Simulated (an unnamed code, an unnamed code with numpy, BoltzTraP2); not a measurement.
# WN2: |S| of holes against n = N_ionised, fitted and tested on a withheld row

System: WN2, 1 W and 2 N in the cell, space group P-6m2. Cell as run: a = 2.878, b = 2.878, c = 3.867 Å, angles 90.0, 90.0, 120.0°, 3 atoms. From the study “WN2: polar coupling, polarons and model mobilities”.

Method: DFT LDA, scalar-relativistic, plane waves, PAW (unnamed code). Settings shared by all rows: cutoff 420 eV. The relaxation-time mobilities include in-scattering, computed again from the inputs after a first pass without it. Two models stand side by side: the polaron model dresses the carrier and counts polar modes alone, while the relaxation-time model keeps the bare mass and adds acoustic and impurity scattering, so their mobilities need not agree. Hellwarth's formula also reads low where kT is well under the phonon energy, by about 3kT/2ħω. These are closed-form models on parabolic, isotropic bands, good for trends.

Parabolic valleys; elastic rates added, polar scattering with in-scattering (Rode's ladder).

Computed values, one withheld:

| n = N_ionised (cm⁻³) | \|S\| of holes (μV/K) |
| --- | --- |
| 1.000e15 | 1009 |
| 1.000e16 | 845 |
| 1.000e17 | 697 |
| 1.000e18 | 528 |
| 1.000e19 | ? |
| 1.000e20 | 121 |

Q: Choose a law, fit it, and give the withheld |S| of holes (n = N_ionised = 1.000e19 cm⁻³).

**Law.** For a non-degenerate semiconductor the Seebeck coefficient moves by (k/e) ln 10 = 198 μV/K for each decade of carriers, a straight line in log10 n. Only rows with |S| over 200 μV/K (a picked bound, near the onset of degeneracy) and past any maximum of |S| are used. In symbols, S = c0 + c1 log10 n, with |S| of holes in μV/K.

**Fit.** Least squares on 4 rows: the means are 16.5 for log10 n and 769.75 for the value; the sums about the means are Sxx = 5 and Sxy = -795.5. So c1 = Sxy/Sxx = -159.1 and c0 = 769.75 − c1 × 16.5 = 3394.9.

```
n = N_ionised (cm⁻³)  log10 n  computed     fit  computed − fit
            1.000e15       15      1009  1008.4             0.6
            1.000e16       16       845   849.3            -4.3
            1.000e17       17       697   690.2             6.8
            1.000e18       18       528   531.1            -3.1
```

The slope is -159 μV/K a decade, 80 % of the non-degenerate 198.

**Prediction.** At n = N_ionised = 1.000e19 cm⁻³, log10 n = 19, so the law predicts 372.0 μV/K. The computed value is 316 μV/K, 56.0 below the prediction (15.1 % of it). The row lies beyond the fitted rows, so this is an extrapolation. The miss is 13 times the rms residual of the fit, 4.3.

So the prediction fails: the law follows the fitted rows but not this one.

Wall times in the study that this comes from, which may hold more runs than are used here (LDA, WN2, 3 atoms), all on 2 threads of Arm Neoverse V2, shared host:

| program | run | k-mesh | cutoff | dense mesh | runs | wall time |
| --- | --- | --- | --- | --- | --- | --- |
| unnamed code | SCF | 9×9×6 | 420 eV | – | 1 | 1.2 s |
| unnamed code | cell relaxation | 9×9×6 | 420 eV | – | 1 | 6.7 s |
| unnamed code | cell relaxation | 12×12×8 | 420 eV | – | 2 | 9.3 to 16 s each |
| unnamed code | SCF, dense-mesh levels and bands, from a saved state | 12×12×8 | 420 eV | 24×24×14 | 1 | 11 s |
| unnamed code | SCF and states at listed k-points, from a saved state | 12×12×8 | 420 eV | – | 3 | 2.8 to 6.3 s each |
| BoltzTraP2 | BoltzTraP2 interpolation and integration | – | – | 24×24×14 | 1 | 8.1 s |
| unnamed code | relaxation of atoms and states at listed k-points | 9×9×6 | 420 eV | – | 6 | 3.7 to 7.4 s each |
| unnamed code | DFPT phonons | 12×12×8 | 420 eV | – | 1 | 68 s |

[Launcher and loader lines and one remark on files are left out of these logs.]

[Logs are printed without paths, hosts, clocks, repeated set-up lines and the standing remarks that a program may print on its own settings, such as how far it seeks lower states.]

[Hosts, paths, dates, database ids (printed as entryN), source tags and the programs' standing remarks are cut or masked in the printed files.]
